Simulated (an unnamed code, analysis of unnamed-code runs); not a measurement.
# V_O (F centre) in Li2O (Fm-3m): configuration coordinates and capture (+1/0)

How strongly does a change of charge at V_O (F centre) couple to the lattice of Li2O (Fm-3m)? We take a cell of 108 host atoms with 1 O taken out, with the states relaxed beforehand.

Method: plane-wave PAW DFT, LDA; two charge states of a defect supercell on the line between their minima, with what follows for optical transitions and capture, in the unnamed code.

Report form: the programs' logs are mostly left out.

### Step 1. Set-up

The cell holds 107 atoms: 72 Li and 35 O. Cell: a = 9.533 Å, b = 9.533 Å, c = 12.711 Å, α = 60.0°, β = 60.0°, γ = 60.0°. It derives from Li2O (space group Fm-3m). Nearest the centre at fractional (0.667, 0.333, 0.500): Li43 at 2.02 Å, Li56 at 2.03 Å, Li92 at 2.03 Å, Li89 at 2.03 Å, Li52 at 2.03 Å, Li80 at 2.03 Å, Li40 at 2.03 Å, Li76 at 2.04 Å.

The host's dielectric constants go in as inputs: 2.93 for the electrons alone, 6.74 with the ions, computed on the host (DFPT, PBEsol, on the LDA cell), and a cell off the functional's own equilibrium shifts the ionic part.

The cell's shortest repeat is 9.5 Å.

Found beforehand by place-levels on the two relaxed states: the level (+1/0) lies 2.51 eV above the valence top of a gap of 4.96 eV (LDA).

### Step 2. Charge 0 at its own minimum

This point is the zero of the line: the relaxed structure of the state that holds the electron.

The input, cc1.q0.l0/input.yaml:

```yaml
crystal:
  lattice:
    - [0.0, 6.74086182, 6.74086182]
    - [6.74086182, 0.0, 6.74086182]
    - [8.98781575, 8.98781575, 0.0]
  atoms:
    - { symbol: Li, position: [0.25089822399, 0.24964598463, 0.18692778091] }
    - { symbol: Li, position: [0.08426794064, 0.08320731891, 0.06138977846] }
[... 4 atom lines left out ...]
    - { symbol: Li, position: [0.24981998751, 0.24816104247, 0.68824376708] }
    - { symbol: Li, position: [0.08425329234, 0.08199715855, 0.56316924398] }
    - { symbol: O, position: [0.00224314001, -0.00205517266, 0.49967317862] }
[... 6 atom lines left out ...]
    - { symbol: Li, position: [0.25016246737, 0.58394009398, 0.43620290262] }
[... 1 atom line left out ...]
    - { symbol: O, position: [0.00249241033, 0.33315168564, 0.24802844822] }
    - { symbol: Li, position: [0.24989118207, 0.58372995344, 0.68828129151] }
[... 1 atom line left out ...]
    - { symbol: O, position: [0.00229480809, 0.33302668174, 0.49962797086] }
[... 18 atom lines left out ...]
    - { symbol: Li, position: [0.5801119494, 0.24603454547, 0.43450060457] }
[... 2 atom lines left out ...]
    - { symbol: Li, position: [0.5803933724, 0.24619718111, 0.69486172924] }
    - { symbol: Li, position: [0.41630071001, 0.0821048104, 0.56320564093] }
[... 2 atom lines left out ...]
    - { symbol: Li, position: [0.4163612995, 0.08228716641, 0.81247441997] }
[... 1 atom line left out ...]
    - { symbol: Li, position: [0.582725479, 0.58362289023, 0.18696600302] }
[... 2 atom lines left out ...]
    - { symbol: Li, position: [0.58019817745, 0.59402082391, 0.4343501201] }
[... 2 atom lines left out ...]
    - { symbol: Li, position: [0.58244979906, 0.58378531006, 0.6880867628] }
    - { symbol: Li, position: [0.40638489406, 0.41990921203, 0.56489542734] }
    - { symbol: O, position: [0.33205047577, 0.33300984787, 0.49970561557] }
[... 1 atom line left out ...]
    - { symbol: Li, position: [0.41655289208, 0.4174706516, 0.81244134566] }
    - { symbol: O, position: [0.33183128526, 0.33292859932, 0.75131324562] }
[... 4 atom lines left out ...]
    - { symbol: Li, position: [0.41637004693, 0.75041116242, 0.31102216748] }
[... 2 atom lines left out ...]
    - { symbol: Li, position: [0.4162169125, 0.75013035718, 0.56317641682] }
    - { symbol: O, position: [0.33211725573, 0.66809293372, 0.49966168873] }
[... 6 atom lines left out ...]
    - { symbol: Li, position: [0.9281845694, 0.2460723912, 0.43439034085] }
[... 2 atom lines left out ...]
    - { symbol: Li, position: [0.9179737523, 0.24830967789, 0.68803158377] }
    - { symbol: Li, position: [0.75402979238, 0.07234604434, 0.56484390002] }
    - { symbol: O, position: [0.6671280278, -0.00209222642, 0.4997341075] }
[... 1 atom line left out ...]
    - { symbol: Li, position: [0.75162166073, 0.08241049675, 0.81244811381] }
    - { symbol: O, position: [0.66702125659, -0.00231311367, 0.75133032583] }
    - { symbol: Li, position: [0.91780499127, 0.58374705781, 0.18702091418] }
[... 2 atom lines left out ...]
    - { symbol: Li, position: [0.91799650494, 0.58378928158, 0.43628511946] }
    - { symbol: Li, position: [0.75390339182, 0.41967242522, 0.30465570844] }
    - { symbol: O, position: [0.66729662057, 0.33316134844, 0.24811910415] }
[... 1 atom line left out ...]
    - { symbol: Li, position: [0.75409106167, 0.41994523597, 0.56474012964] }
[... 2 atom lines left out ...]
    - { symbol: O, position: [0.66703306059, 0.33291784131, 0.75120611412] }
[... 5 atom lines left out ...]
    - { symbol: O, position: [0.66727976425, 0.66833764979, 0.24803608429] }
[... 2 atom lines left out ...]
    - { symbol: O, position: [0.66718184442, 0.66814374511, 0.49961562676] }
[... 2 atom lines left out ...]
    - { symbol: O, position: [0.66698917592, 0.66619657952, 0.75000509274] }
  host:
    repeats: [3, 3, 4]
    atoms:
      - { symbol: Li, position: [0.75, 0.75, 0.75] }
      - { symbol: Li, position: [0.25, 0.25, 0.25] }
      - { symbol: O, position: [0.0, 0.0, 0.0] }
basis:
  ecutwfc: 420
  xc_grid: 2
hamiltonian:
  xc: lda
kpoints:
  mp_grid: { grid: [1, 1, 1] }
scf:
  occupations: { method: fermi_dirac, width: 0.01 }
  max_iter: 80
output:
  forces: true
  charged_corrections:
    epsilon: 2.93
    static_epsilon: 6.74
    defect_position: [0.666667, 0.333333, 0.5]
  eigenvalues: true
checkpoint:
  read: "../q0.relax_smeared.run"
  write: "../cc1.q0.l0.run"
  compress: false
  write_wavefunctions: false
  write_every: 100000
```

The run is started by

```sh
$ dft run input.yaml --threads 4 --pin off --max-ram 7536MiB --backend cpu --events-out ev --progress --plain --runs-dir out
```

It took 1.9 s on 4 threads of Intel Xeon 6975P-C (Granite Rapids), shared host; peak memory 1.1 GiB.

### Step 3. The two energy curves

The two minima differ in many coordinates; the straight line between them reduces these to one, along which both energy curves can be drawn. Points beyond both ends test how harmonic the wells are.

Structures on the straight line R(λ) = R₀ + λ (R₁ − R₀), with the centre of mass held: λ = 0 is the minimum of charge 0, λ = 1 that of charge +1. Each run starts from a saved state.

One of them, charge +1, moment 1, at λ = -0.5:

cc1.qp1_M1.lm0.5/input.yaml differs from cc1.q0.l0/input.yaml in the positions (at λ = -0.5) and in:

```yaml
total_charge: 1
magnetization:
  spin_polarized: true
  initial_magnetization: 1
  spin_locking: { lock_magnetization: hard }
output:
  forces: true
  charged_corrections:
    epsilon: 2.93
    static_epsilon: 6.74
    defect_position: [0.666667, 0.333333, 0.5]
checkpoint:
  read: "../qp1_M1.relax_smeared.run"
  write: "../cc1.qp1_M1.lm0.5.run"
  compress: false
  write_wavefunctions: false
  write_every: 100000
```

Wall time 11 s (4 threads); peak memory 1.7 GiB; 43 s of CPU time.

One of them, charge 0, at λ = -0.5:

The input cc1.q0.lm0.5/input.yaml has the atoms of cc1.qp1_M1.lm0.5/input.yaml; these sections differ:

```yaml
checkpoint:
  read: "../q0.relax_smeared.run"
  write: "../cc1.q0.lm0.5.run"
  compress: false
  write_wavefunctions: false
  write_every: 100000
```

Left out against it: total_charge and magnetization.

Wall time 4.8 s (4 threads); peak memory 1.1 GiB.

All points, each state counted from its own lowest energy (eV):

| λ | Q (amu½ Å) | charge +1, moment 1 | charge 0 |
| --- | --- | --- | --- |
| -0.5 | -0.442 | 1.0823 | 0.1212 |
| -0.25 | -0.221 | 0.7483 | 0.0301 |
| 0 | 0.000 | 0.4768 | 0.0000 |
| 0.25 | 0.221 | 0.2670 | 0.0296 |
| 0.5 | 0.442 | 0.1183 | 0.1176 |
| 0.75 | 0.663 | 0.0296 | 0.2624 |
| 1 | 0.885 | 0.0000 | 0.4623 |
| 1.25 | 1.106 | 0.0284 | 0.7155 |
| 1.5 | 1.327 | 0.1137 | 1.0201 |

The 18 points took 2.2 min together, 4.9 s each at the median.

On a common scale the upper curve is charge +1 with an electron at the conduction bottom, so its minimum is set 2.45 eV (gap less level) over that of charge 0.

### Step 4. Analysis of the line

Each curve is fitted by a parabola E = ½ Ω² Q² through its own minimum; ħΩ is the phonon energy of the one effective mode and S = relaxation energy / ħΩ its Huang–Rhys factor.

ΔQ = 0.885 amu½ Å, ΔR = 0.323 Å, so the mode's mass is 7.5 amu.

| state | ħΩ (meV) | relaxation energy (eV) | S | largest miss of the parabola (meV) |
| --- | --- | --- | --- | --- |
| charge +1, moment 1 | 71.6 | 0.477 | 6.66 | 6.2 |
| charge 0 | 69.8 | 0.462 | 6.62 | 7.1 |

Move from the lower to the upper state's minimum by atom:

| atom | x (Å) | y (Å) | z (Å) | size |
| --- | --- | --- | --- | --- |
| Li89 | -0.0570 | -0.0580 | 0.0550 | 0.0982 |
| Li80 | -0.0560 | 0.0560 | -0.0550 | 0.0964 |
| Li43 | 0.0560 | 0.0560 | -0.0540 | 0.0959 |
| Li92 | 0.0550 | 0.0550 | 0.0550 | 0.0953 |
| Li56 | 0.0550 | -0.0560 | -0.0540 | 0.0953 |
| Li52 | 0.0560 | -0.0550 | 0.0540 | 0.0953 |
| Li40 | -0.0540 | -0.0540 | -0.0540 | 0.0935 |
| Li76 | -0.0540 | 0.0550 | 0.0530 | 0.0935 |
| Li88 | -0.0040 | -0.0050 | 0.0310 | 0.0317 |
| Li49 | 0.0010 | -0.0310 | 0.0010 | 0.0310 |
| Li16 | -0.0050 | -0.0300 | 0.0050 | 0.0308 |
| Li102 | 0.0040 | 0.0300 | 0.0000 | 0.0303 |

### Step 5. Vertical changes of charge, corrected

In an optical transition the ions can't follow, so only the electrons screen the change of charge; place-levels corrects the end points with that in mind.

The input, cc1.vertical.yaml:

```yaml
host:
  run: host.point.run
  levels_from: { run: edges.point.run }
states: [qp1_M1.point.run, q0.point.run]
geometry_from:
  qp1_M1.point.run: qp1_M1.relax_smeared.run
  q0.point.run: q0.relax_smeared.run
  host.point.run: host.relax.run
  cc1.qp1_M1.l1.run: qp1_M1.relax_smeared.run
  cc1.q0.l0.run: q0.relax_smeared.run
chemical_potentials:
  O:
    energy: -552.351713
    dataset: "<sha256 of the dataset>"
epsilon: 2.93
static_epsilon: 6.74
vertical:
  - { from: cc1.qp1_M1.l1.run, to: cc1.q0.l1.run, alignment: { sites: { defect_position: [0.666667, 0.333333, 0.5] } } }
  - { from: cc1.q0.l0.run, to: cc1.qp1_M1.l0.run, alignment: { sites: { defect_position: [0.666667, 0.333333, 0.5] } } }
```

The run is started by

```sh
$ dft place-levels cc1.vertical.yaml -- --threads 4 --pin off --max-ram 7536MiB
```

The job ended after 0.32 s (4 threads).

Vertical changes of charge, corrected (eV). The first two columns give the cost with the electron taken from or given to that edge; the vertical level is the first column, with its sign turned where an electron leaves. One-particle levels count from the valence top, with their correction in brackets; a star marks one that the program finds not clear of the host's bands.

| charges | cost, electron at the valence top | cost, electron at the conduction bottom | correction | one-particle level, first charge | second charge |
| --- | --- | --- | --- | --- | --- |
| +1 to 0 | 3.38 | -1.58 | 0.19 | 2.34 (-0.53) | 4.49 (+0.91) |
| 0 to +1 | -1.62 | 3.34 | 0.63 | 2.85 (+0.10) | 0.50 (-1.36) |

### Step 6. Orbitals for the electron–phonon coupling

The coupling needs overlaps of orbitals at neighbouring structures, which the program takes from norm-conserving runs with a tight threshold. They are made at the minimum of charge 0, the less charged state, and at four steps along the line, two short and two twice as long. The cutoff is set under the files' recommended 1143 eV to save time; its effect on the coupling is not tested here.

The input cc1.nc0/input.yaml has the atoms of cc1.q0.l0/input.yaml; these sections differ:

```yaml
crystal:
  symmetry: { detect: false }
basis:
  xc_grid: 2
  ecutwfc: 820
hamiltonian:
  xc: lda
  pseudopotentials: { kind: nc }
scf:
  occupations: { method: fermi_dirac, width: 0.01 }
  max_iter: 120
  lower_state_search: "off"
  n_extra_bands: 74
  convergence: { dr2_threshold: "1.0e-12 eV" }
output:
  orbitals: { bands: [v30, c30], seedname: "../cc1.nc0" }
  eigenstates: { localisation: true }
checkpoint:
  write: "../cc1.nc0.run"
  compress: false
  write_wavefunctions: true
  write_every: 100000
```

Left out against it: crystal.host.

The run is started by

```sh
$ dft run input.yaml --threads 4 --pin off --max-ram 7536MiB --backend cpu --events-out ev --progress --plain --runs-dir out
```

Run time: 11 s. Hardware: 4 threads; peak memory 1.8 GiB.

Levels next to the filling edge (bands from 0):

| spin | band | energy (eV) | occupation | spread over (atoms) |
| --- | --- | --- | --- | --- |
| both | 207 | 2.623 | 2.00 | 24.1 |
| both | 208 | 2.623 | 2.00 | 24.2 |
| both | 209 | 2.862 | 2.00 | 41.2 |
| both | 210 | 2.862 | 2.00 | 41.1 |
| both | 211 | 2.864 | 2.00 | 42.1 |
| both | 212 | 5.771 | 2.00 | 11.9 |
| both | 213 | 8.585 | 0.00 | 66.3 |
| both | 214 | 8.733 | 0.00 | 87.3 |
| both | 215 | 8.788 | 0.00 | 97.7 |
| both | 216 | 8.894 | 0.00 | 74.4 |
| both | 217 | 8.924 | 0.00 | 86.8 |

The displaced runs:

| Q (amu½ Å) | outcome | energy less the first (meV) | time |
| --- | --- | --- | --- |
| -0.2702 | converged | 46.79 | 12 s |
| -0.1351 | converged | 12.03 | 12 s |
| 0.1351 | converged | 10.39 | 12 s |
| 0.2702 | converged | 42.90 | 12 s |

### Step 7. The coupling

The slope of the matrix element between the defect level and the band-edge states, along the line, is the coupling that drives capture.

The input, cc1.yaml:

```yaml
reference: cc1.nc0.orbitals
displaced: [cc1.nc1.orbitals, cc1.nc2.orbitals, cc1.nc3.orbitals, cc1.nc4.orbitals]
states: [v8, c8]
```

The run is started by

```sh
$ dft overlap-orbitals cc1.yaml
```

The job ended after 0.21 s (4 threads).

W = d⟨defect|H|band⟩/dQ in eV amu⁻½ Å⁻¹, root mean square over the states named: the first spread-out states under and over the defect level, with partners within 0.06 eV, five at most; they need not be the host's band edges:

| carrier | spin | defect level | edge states | \|W\| | \|W\| with the projectors' correction | fit error | slope of the defect level (same unit) |
| --- | --- | --- | --- | --- | --- | --- | --- |
| hole | both | v1 | v2 v3 v4 | 9.0e-5 | 9.0e-5 | 1.3e-7 | 0.984 |
| electron | both | v1 | c1 | 5.1e-5 | 4.3e-5 | 3.3e-7 | 0.984 |

[end of part 1 of 2]

[Logs are printed without paths, hosts, clocks, repeated set-up lines and the standing remarks that a program may print on its own settings, such as how far it seeks lower states.]

[Hosts, paths, dates, database ids (printed as entryN), source tags and the programs' standing remarks are cut or masked in the printed files.]

[For some hosts the program warned that the k-mesh of the response run may be too coarse for force constants and the static dielectric constant; such warnings are not shown here.]
